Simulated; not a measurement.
Effective band structure of HoGa3. It takes space group Pm-3m (No. 221, cubic). Conventional cell: a = 4.235 Å, b = 4.235 Å, c = 4.235 Å, α = 90.00°, β = 90.00°, γ = 90.00°. Nearest to Ho lie 12 Ga at 2.99 Å. Ga has 8 Ga at 2.99 Å and 4 Ho at 2.99 Å nearest. Farther neighbours are not listed. The calculation used DFT, LDA+U, plane-wave PAW, default files, scalar-relativistic, with cutoff 420 eV, 8×8×8 k-mesh, Fermi-Dirac occupations, smearing width 0.05 eV, collinear spin, photon energies (21.2, 40.8, 100, 1486.7, 5950) eV, gaussian fwhm 0.45 eV, lorentzian fwhm at zero 0.1 eV, lorentzian slope 0.05 eV per eV, sample temperature 77 K, light linear, emission gaussian fwhm 0.2 eV, DOS k mesh 12×12×12, DOS method tetrahedron, spectral half width 0.15 eV, supercell matrix ([-1, 1, 1], [1, -1, 1], [1, 1, -1]), primitive lattice ([0.0, 2.1175, 2.1175], [2.1175, 0.0, 2.1175], [2.1175, 2.1175, 0.0]) Å, paw, starting moments 4 0 0 0 μB. The least gap of the main run, on its meshes and path is under 0.05 eV or none and the weight of the stored levels near the edges (6 eV each way at most) held by levels of under half a state is 74 %, in 19.8 levels a point. The strongest listed peak within 13 eV of the zero, at 1486.7 eV is 8.6 eV binding, mostly Ho 4f and the strongest listed peak within 13 eV of the zero, at 21.2 eV is 1.4 eV binding, mostly Ho 5d. The Ho 4f centre of the filled part is -7.47 eV (10.0 states an atom). It took 1 run, 45 s in all on 4 threads of Intel Xeon Platinum 8259CL at 2.50GHz (Skylake/Cascade Lake), shared host (the runs of this entry). In HoGa3, 3 % of the unfolded weight of the stored levels near the edges (6 eV each way at most) lies in levels of weight 0.8 or more, which follow one band of the small cell, and 74 % in levels under 0.5; close or degenerate levels can share a band's weight without a visible splitting, and the cell has no clear gap on its mesh. At 21.2 eV the valence spectrum has its highest listed peaks within 10.8 eV at 1.4 eV (Ho 5d), 5.6 eV (mixed, Ho 5d leading), 8.0 eV (Ho 4f) and 8.6 eV (Ho 4f). In doubt: a part-filled 4f shell, where there is one, can sit in one of many states, so energies may not be the lowest and differences between runs may mislead; derivatives with an open 4f shell can jump between states, which bears on forces and vibrations. The run is spin-polarised, with a total moment of 4.04 μB a cell (absolute 4.10). The program's warnings: filled band counts differ across k points and given moment on shells. At 1486.7 eV the valence spectrum has its highest listed peaks within 13 eV at 5.6 eV (Ho 4f), 8.0 eV (Ho 4f) and 8.6 eV (Ho 4f), and the deeper Ga 3d line at 14.8 eV is higher still (without the spin–orbit splitting that a measurement shows). Band theory can't give the multiplets or the screened and unscreened peaks that open f shells show in photoemission, so the f part is a rough guide. Spin–orbit coupling is left out, which matters for the heavy atoms here.

```xyz
4
Lattice="4.2350 0.0000 0.0000 0.0000 4.2350 0.0000 0.0000 0.0000 4.2350" Properties=species:S:1:pos:R:3 pbc="T T T"
Ho    0.0000    0.0000    0.0000
Ga    2.1175    2.1175    0.0000
Ga    2.1175    0.0000    2.1175
Ga    0.0000    2.1175    2.1175
```

[Logs are printed without paths, hosts, clocks, repeated set-up lines and the standing remarks that a program may print on its own settings, such as how far it seeks lower states.]

[Hosts, paths, dates, database ids (printed as entryN), source tags and the programs' standing remarks are cut or masked in the printed files.]

[Maps of the electrostatic potential energy from the program leave out the sawtooth potential of an applied field or a dipole correction, so their vacuum need not be flat; work functions include it.]
